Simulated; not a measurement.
# Electron–phonon scattering in ScGa3 (Pm-3m), part 2 of 5

Question: is the lattice of ScGa3 (Pm-3m) stable, and if so, what are its coupling constant and resistivity?

DFT PBEsol, scalar-relativistic, plane waves, PAW.

So far. Step 2 (Relaxing cell and atoms): The largest force is now zero by symmetry and the largest stress component 7.6e-4 GPa, small enough for phonons. The relaxed cell has a = 4.052 Å (conventional setting).

**3. Phonons by linear response: q 2×2×2, k 4×4×4**

Before any scattering is computed, the phonons show whether the structure is a minimum.

input.yaml reads:

```yaml
crystal:
  lattice:
    - [4.0522004137, 0.0, 0.0]
    - [0.0, 4.0522004137, 0.0]
    - [0.0, 0.0, 4.0522004137]
  atoms:
    - { symbol: Sc, position: [0.0, 0.0, 0.0] }
    - { symbol: Ga, position: [0.0, 0.5, 0.5] }
    - { symbol: Ga, position: [0.5, 0.0, 0.5] }
    - { symbol: Ga, position: [0.5, 0.5, 0.0] }
kpoints:
  mp_grid: { grid: [4, 4, 4] }
hamiltonian:
  xc: pbesol
scf:
  occupations: { method: methfessel_paxton, width: 0.2 }
output:
  eigenvalues: true
phonons:
  method: dfpt
  qmesh: [2, 2, 2]
  temperatures: { t_max: 1000, t_step: 50 }
  qpath:
    path:
      - [[0.0, 0.0, 0.0], [0.0, 0.5, 0.0], [0.5, 0.5, 0.0], [0.0, 0.0, 0.0], [0.5, 0.5, 0.5], [0.0, 0.5, 0.0]]
      - [[0.5, 0.5, 0.5], [0.5, 0.5, 0.0]]
    npoints: 10
```

Command:

```console
$ dft run input.yaml --threads 8 --pin off --max-ram 16384MiB --backend cpu --events-out ev --progress --plain --runs-dir out
```

Numbers of over 12 decimals in the logs are rounded to 6 here.

The program printed:

```text
[...]
Crystal: 4 atoms, lattice volume = 66.538 Å³
Basis set: ecut = 420 eV, 1309 PW (Γ), exchange–correlation on 60×60×60 points (8 copies of the dense FFT grid, shifted against one another)
Bands: 30, of which v1, the nominal top of the filled ones, is band 25 counted from 1 (24 counted from 0)
Symmetry: 48 space group operations
k-points: 10 of 64
[...]
SCF iter   1: F=—  HF=-13343.201551 eV  |F-HF|=—  |Δ(HF+E_count)|=         —  Δρ=5.84e-3  dr2=1.92e-2  ethr=1.77e-3  ⟨swp⟩=5.1  Hψ=1018  notcnv=0
[...]
SCF iter  10: F=-13343.195805 eV  HF=-13343.195805 eV  |F-HF|=3.64e-12  |Δ(HF+E_count)|=    0.00e0  S|Δr|=    0.00e0  Δρ=6.19e-8  dr2=2.97e-12  ethr=1.00e-12  ⟨swp⟩=6.3  Hψ=1221  notcnv=0
SCF 1 converged in 10 iterations: F = -13343.195805 eV  dr2 = 2.97e-12
[...]
SCF iter   1: F=—  HF=-13343.195805 eV  |F-HF|=—  |Δ(HF+E_count)|=         —  Δρ=5.20e-8  dr2=1.34e-12  ethr=2.57e-9  ⟨swp⟩=3.1  Hψ=1958  notcnv=0
eigensolver tolerance schedule: the retry pair's looser diagonalisation over-reported the residual by 961733.55 of it (diagonalisation noise at 3.96 of the residual, at the tolerance the schedule requests for it); recorded, not acted on — ethr = c·dr2/N_el stays at c = 1.0e-1
[...]
SCF iter   2: F=-13343.195805 eV  HF=-13343.195805 eV  |F-HF|=0.00e0  |Δ(HF+E_count)|=   2.21e-9  S|Δr|=    0.00e0  Δρ=4.48e-8  dr2=1.68e-12  ethr=1.00e-12  ⟨swp⟩=4.5  Hψ=1074  notcnv=0
SCF 2 converged in 2 iterations: F = -13343.195805 eV  dr2 = 1.68e-12
phonons: the bands overlap, so this run is a metal and interpolates without the dipole-dipole term. If the crystal is really an insulator or semiconductor, its LO-TO splitting is missing
NSCF: frozen V_eff on 10 k-points
[...]
DFPT response loops at q = (0, 0, 0) (fractional): preconditioner auto → Kerker (q_TF=auto, 2.601 Å⁻¹) (partly filled bands, converged f_vac=0.000); β = 1.00, the filter's whole step (`scf.mixing.beta` (0.50) is not read by the response loops under this deck's `scf.mixing.preconditioner`; to damp them name `kerker` or `kerker_dos`, under which they read `scf.mixing.beta`, and type it under 1.00, their step now; both keys bind the ground state too); Broyden in place of MSR1
[...]
SCF converged after 10 iterations
Stability not checked: this state was not tested for a lower state beside it, because cold or Methfessel-Paxton smearing, or corrected tetrahedra, fill the levels in a way that the test cannot read (fill_not_monotonic; see scf.lower_state_search)
Free energy (F): -13343.195805 eV
[...]
Internal energy: -13343.185755 eV  (E = F + TS)
E sigma→0 (E₀):  -13343.193293 eV
Entropy (-TS):   -0.010050 eV (-2.513 meV/atom)
Fermi energy:    12.232551 eV
[...]
--- Band table (eV; the first three rows and the last of 10) ---
  k-point 0: bands = [... 21 lower, 9.0285, 10.1948, 10.1948, 10.1948, 13.9120, 13.9120, 13.9120, 15.2924, ... 1 higher]
  k-point 1: bands = [... 21 lower, 9.5172, 10.3441, 10.3441, 12.1332, 13.4507, 13.6414, 13.6414, 13.9637, ... 1 higher]
  k-point 2: bands = [... 21 lower, 10.4633, 10.4633, 10.9125, 11.1056, 13.7083, 13.7083, 14.0173, 14.1015, ... 1 higher]
  k-point 9: bands = [... 21 lower, 6.5087, 7.5484, 9.0683, 9.0683, 9.0683, 14.6108, 14.7266, 14.7266, ... 1 higher]
--- Phonons (Γ-DFPT): 3 representative perturbations + reference (Σ response iterations 9) ---
  ASR residual: 6.795e-5 → 0.000e0 eV/Å²; symmetrization residual: 8.004e-6 eV/Å²
  ASR residual per site (eV/Å²): 6.80e-5 4.27e-5 4.27e-5 4.27e-5
  Γ frequencies (cm⁻¹): 0.00 0.00 0.00 132.36 132.36 132.36 138.65 138.65 138.65 256.65 256.65 256.65
--- Phonons (arbitrary-q DFPT): 4 irreducible q on the 2×2×2 mesh ---
  q = [0.0000, 0.0000, 0.0000] (star 1, of the zone-centre solve; hermiticity 2.00e-6, symmetrization 2.78e-12): 0.00 0.00 0.00 132.36 132.36 132.36 138.65 138.65 138.65 256.65 256.65 256.65
  q = [0.0000, 0.0000, -0.5000] (star 3, 7 solved perturbations in 171 linear systems a pass and spin channel, the states on 27 of 64 k-point pairs; hermiticity 2.06e-6, symmetrization 1.97e-12): 89.62 89.62 100.96 100.96 126.27 133.69 153.93 157.15 157.15 165.96 232.87 232.87
[...]
sum rule: each row above includes the acoustic sum rule's correction from the zone centre's row sums; it moved no ω² by more than (0.64 cm⁻¹)²
  mesh force constants: q→R imaginary residual 1.81e-17; ASR residual 6.795e-5 → 0.000e0 eV/Å²; symmetrization residual 6.217e-15 eV/Å²
  interpolated dispersion: 62 rows × 12 modes
  density of states and harmonic sums: on the 16×16×16 q-mesh, interpolated from the force constants of a 2×2×2 supercell (no non-analytic term)
  largest difference from the sums on the solved wave vectors: F 8.53e-2 eV, S 1.17e-4 and C_V 3.17e-5 eV/K
  zero-point energy: 0.106475 eV/cell   skipped modes (ω ≤ 0): 5, of them read as no rigid motion or as one in doubt: 2 (5.859e-3 modes/cell left out, lowest -5.64 cm⁻¹)   left out of the sums: 5.49e-4 of the cell's modes: C_V's classical limit lies that fraction below 3 k_B per atom; for a crystal, a wire or a layer, F and S can be off by more, and a phonons.interpolated_qmesh denser along its periods is the remedy for the sampling
```

Elapsed: 20 s, on 8 threads of Arm Neoverse V1, shared host; peak memory 1 GiB.

This step gave:

```yaml
zero_point_energy: 0.1065 eV/cell
share_of_imaginary_modes_in_the_plain_interpolation_between_solved_wavevectors: 6.00e-4
highest_frequency_solved_or_plainly_interpolated: 256.7 cm⁻¹
debye_temperature_second_moment: 287 K
```

Solved on the 2×2×2 mesh alone; all other wavevectors are interpolated. The phonon branches at the labelled points (cm⁻¹):

| point | branch 1 | branch 2 | branch 3 | branch 4 | branch 9 | branch 10 | branch 11 | branch 12 |
| --- | --- | --- | --- | --- | --- | --- | --- | --- |
| Γ | 0 | 0 | 0 | 132 | 139 | 257 | 257 | 257 |
| halfway | 51 | 51 | 66 | 125 | 146 | 225 | 246 | 246 |
| X | 90 | 90 | 101 | 101 | 157 | 166 | 233 | 233 |
| halfway | 86 | 90 | 101 | 103 | 170 | 209 | 217 | 234 |
| M | 70 | 74 | 113 | 113 | 195 | 197 | 234 | 234 |
| halfway | 35 | 69 | 97 | 120 | 154 | 222 | 233 | 236 |
| Γ | 0 | 0 | 0 | 132 | 139 | 257 | 257 | 257 |
| halfway | 62 | 62 | 110 | 112 | 165 | 203 | 239 | 239 |
| R | 27 | 27 | 111 | 111 | 129 | 252 | 252 | 252 |
| halfway | 82 | 84 | 100 | 102 | 159 | 220 | 227 | 243 |
| X | 90 | 90 | 101 | 101 | 157 | 166 | 233 | 233 |
| jump to R | 27 | 27 | 111 | 111 | 129 | 252 | 252 | 252 |
| halfway | 56 | 65 | 109 | 109 | 143 | 236 | 242 | 242 |
| M | 70 | 74 | 113 | 113 | 195 | 197 | 234 | 234 |

Lowest modes at the softest wavevector of the mesh. Modes at q = (0.500, 0.500, 0.500), with each element's share of the kinetic energy:

| mode | frequency (cm⁻¹) | Sc % | Ga % |
| --- | --- | --- | --- |
| 1 | 26.7 | 0 | 100 |
| 2 | 26.7 | 0 | 100 |
| 3 | 111.2 | 35 | 65 |
| 4 | 111.2 | 35 | 65 |
| 5 | 111.2 | 35 | 65 |
| 6 | 123.9 | 0 | 100 |

Displacements in mode 2 (26.7 cm⁻¹), the largest set to 1, in the home cell:
```
Sc1  0.00  0.00  0.00
Ga2  0.10  0.00  0.00
Ga3  0.00  0.90  0.00
Ga4  0.00  0.00 -1.00
```

Displacements in mode 5 (111.2 cm⁻¹), the largest set to 1, in the home cell:
```
Sc1 0.00 1.00 0.00
Ga2 0.00 0.00 0.77
Ga3 0.00 0.00 0.00
Ga4 0.77 0.00 0.00
```

Among the solved wavevectors the lowest mode, translations apart, is 26.7 cm⁻¹, so these are real on this k mesh.

**4. Coupling and resistivity: q 2×2×2, k 4×4×4, scattering 8×8×8**

The cheapest meshes give a first estimate and the cost of a run.

Edit input.yaml of step 3 so:

```diff
@@ -27 +27,6 @@
     npoints: 10
+  electrical_resistivity:
+    mesh: [8, 8, 8]
+    temperatures: [20.0, 50.0, 80.0, 100.0, 150.0, 200.0, 273.0, 300.0, 400.0, 500.0, 600.0, 800.0]
+  superconductivity: { mesh: [8, 8, 8], eliashberg_equations: false }
+  electron_occupations: "off"
```

The program printed:

```text
[the first part of the log is left out]
  E_hartree    = 2650.003904
  E_xc         = -314.155800
  E_vxc        = -309.430004  (∫ρ·V_xc dr)
  E_paw        = -6772.301443  (= ΣΔE_a)
  E_vpaw       = -1335.719715  (= ΣTr[D̂ρ^β])
  E_aug_tail   = -0.000323  (compensation charges beyond the density's cutoff)
  E_ewald      = -5103.418201
  E_core_change = 2.717959  (= ΣΔE_core)
  E_smearing   = -0.010050  (= −TS)
  E_closure    = -0.000000  (closes the sum)
  Σ components = -13343.195805   (vs F -13343.195805, Δ=0.00e0)
--- Band table (eV; the first three rows and the last of 10) ---
  k-point 0: bands = ["-36.9153", "-15.6925", "-15.6925", "-15.6925", "-2.8962", "-2.8668", "-2.8668", "-2.8668", "-2.7282", "-2.7282", "-2.5773", "-2.5773", "-2.5773", "-2.5068", "-2.5068", "-2.3842", "-2.3712", "-2.3712", "-2.3712", "1.0601", "9.0285", "9.0285", "10.1948", "10.1948", "10.1948", "13.9120", "13.9120", "13.9120", "15.2924", "15.8453"]
  k-point 1: bands = ["-36.9145", "-15.7116", "-15.6919", "-15.6919", "-2.8513", "-2.8423", "-2.8045", "-2.8045", "-2.7097", "-2.6784", "-2.5917", "-2.5736", "-2.5736", "-2.5453", "-2.5062", "-2.4471", "-2.4471", "-2.4184", "-2.3712", "1.6499", "6.3159", "9.5172", "10.3441", "10.3441", "12.1332", "13.4507", "13.6414", "13.6414", "13.9637", "15.7125"]
  k-point 2: bands = ["-36.9138", "-15.7306", "-15.6913", "-15.6913", "-2.8339", "-2.7683", "-2.6776", "-2.6704", "-2.6704", "-2.6224", "-2.6224", "-2.6187", "-2.6080", "-2.6038", "-2.5421", "-2.5421", "-2.5142", "-2.4690", "-2.3711", "2.9857", "3.9879", "10.4633", "10.4633", "10.9125", "11.1056", "13.7083", "13.7083", "14.0173", "14.1015", "14.7761"]
  k-point 9: bands = ["-36.9111", "-15.7182", "-15.7182", "-15.7182", "-2.7871", "-2.7871", "-2.7871", "-2.7776", "-2.6943", "-2.6943", "-2.6943", "-2.5710", "-2.5710", "-2.5710", "-2.5311", "-2.5311", "-2.3927", "-2.3927", "-2.3927", "6.5087", "6.5087", "6.5087", "7.5484", "9.0683", "9.0683", "9.0683", "14.6108", "14.7266", "14.7266", "15.9535"]
--- Phonons (Γ-DFPT): 3 representative perturbations + reference (Σ response iterations 14) ---
  ASR residual: 6.001e-5 → 0.000e0 eV/Å²; symmetrization residual: 4.923e-7 eV/Å²
  ASR residual per site (eV/Å²): 6.00e-5 2.29e-5 2.29e-5 2.29e-5
  Γ frequencies (cm⁻¹): 0.00 0.00 0.00 132.36 132.36 132.36 138.65 138.65 138.65 256.65 256.65 256.65
--- Phonons (arbitrary-q DFPT): 4 irreducible q on the 2×2×2 mesh ---
  q = [0.0000, 0.0000, 0.0000] (star 1, of the zone-centre solve; hermiticity 1.23e-7, symmetrization 2.78e-12): -0.00 -0.00 0.00 132.36 132.36 132.36 138.65 138.65 138.65 256.65 256.65 256.65
  q = [0.0000, 0.0000, -0.5000] (star 3, 7 solved perturbations in 171 linear systems a pass and spin channel, the states on 27 of 64 k-point pairs; hermiticity 1.40e-7, symmetrization 1.97e-12): 89.62 89.62 100.96 100.96 126.27 133.69 153.93 157.15 157.15 165.96 232.87 232.87
  q = [0.0000, -0.5000, -0.5000] (star 3, 7 solved perturbations in 171 linear systems a pass and spin channel, the states on 27 of 64 k-point pairs; hermiticity 7.20e-8, symmetrization 2.97e-13): 69.49 74.39 113.35 113.35 118.19 118.19 122.98 128.99 195.41 196.74 233.57 233.57
  q = [-0.5000, -0.5000, -0.5000] (star 1, 3 solved perturbations in 36 linear systems a pass and spin channel, the states on 27 of 64 k-point pairs; hermiticity 8.35e-9, symmetrization 2.01e-12): 26.67 26.67 111.25 111.25 111.25 123.93 128.76 128.76 128.76 251.60 251.60 251.60
  sum rule: each row above includes the acoustic sum rule's correction from the zone centre's row sums; it moved no ω² by more than (0.60 cm⁻¹)²
  mesh force constants: q→R imaginary residual 1.81e-17; ASR residual 6.001e-5 → 0.000e0 eV/Å²; symmetrization residual 6.217e-15 eV/Å²
  interpolated dispersion: 62 rows × 12 modes
  density of states and harmonic sums: on the 16×16×16 q-mesh, interpolated from the force constants of a 2×2×2 supercell (no non-analytic term)
  largest difference from the sums on the solved wave vectors: F 8.53e-2 eV, S 1.17e-4 and C_V 3.17e-5 eV/K
  zero-point energy: 0.106475 eV/cell   skipped modes (ω ≤ 0): 5, of them read as no rigid motion or as one in doubt: 2 (5.859e-3 modes/cell left out, lowest -5.64 cm⁻¹)   left out of the sums: 5.49e-4 of the cell's modes: C_V's classical limit lies that fraction below 3 k_B per atom; for a crystal, a wire or a layer, F and S can be off by more, and a phonons.interpolated_qmesh denser along its periods is the remedy for the sampling
Error: electrical resistivity: the mode of lowest frequency at the wavevector [0.0000, 0.1250, 0.1250] is imaginary, -5.64 cm⁻¹ (written negative): every mode at the wavevectors of the force constants' own supercell is real, and this one is interpolated between them; take force constants of more repeats (phonons.supercell, under dfpt phonons.qmesh), or, with a block electrical_resistivity or superconductivity, name a file of force constants under which the crystal is stable (phonons.electron_phonon_force_constants)
The harmonic force constants that this run solved are whole in <dir>
```

Wall time 26 s (8 threads); peak memory 0.97 GiB.

The run ended with an error.

The program's message: “electrical resistivity: the mode of lowest frequency at the wavevector [0.0000, 0.1250, 0.1250] is imaginary, -5.64 cm⁻¹ (written negative): every mode at the wavevectors of the force constants' own s …”

The run stops because a mode is imaginary on the scattering mesh, where no scattering rate is defined; denser k meshes, other smearings and, between solved wavevectors, finer q meshes show whether the instability is real.

[end of part 2 of 5]

[Logs are printed without paths, hosts, clocks, repeated set-up lines and the standing remarks that a program may print on its own settings, such as how far it seeks lower states.]

[Hosts, paths, dates, database ids (printed as entryN), source tags and the programs' standing remarks are cut or masked in the printed files.]
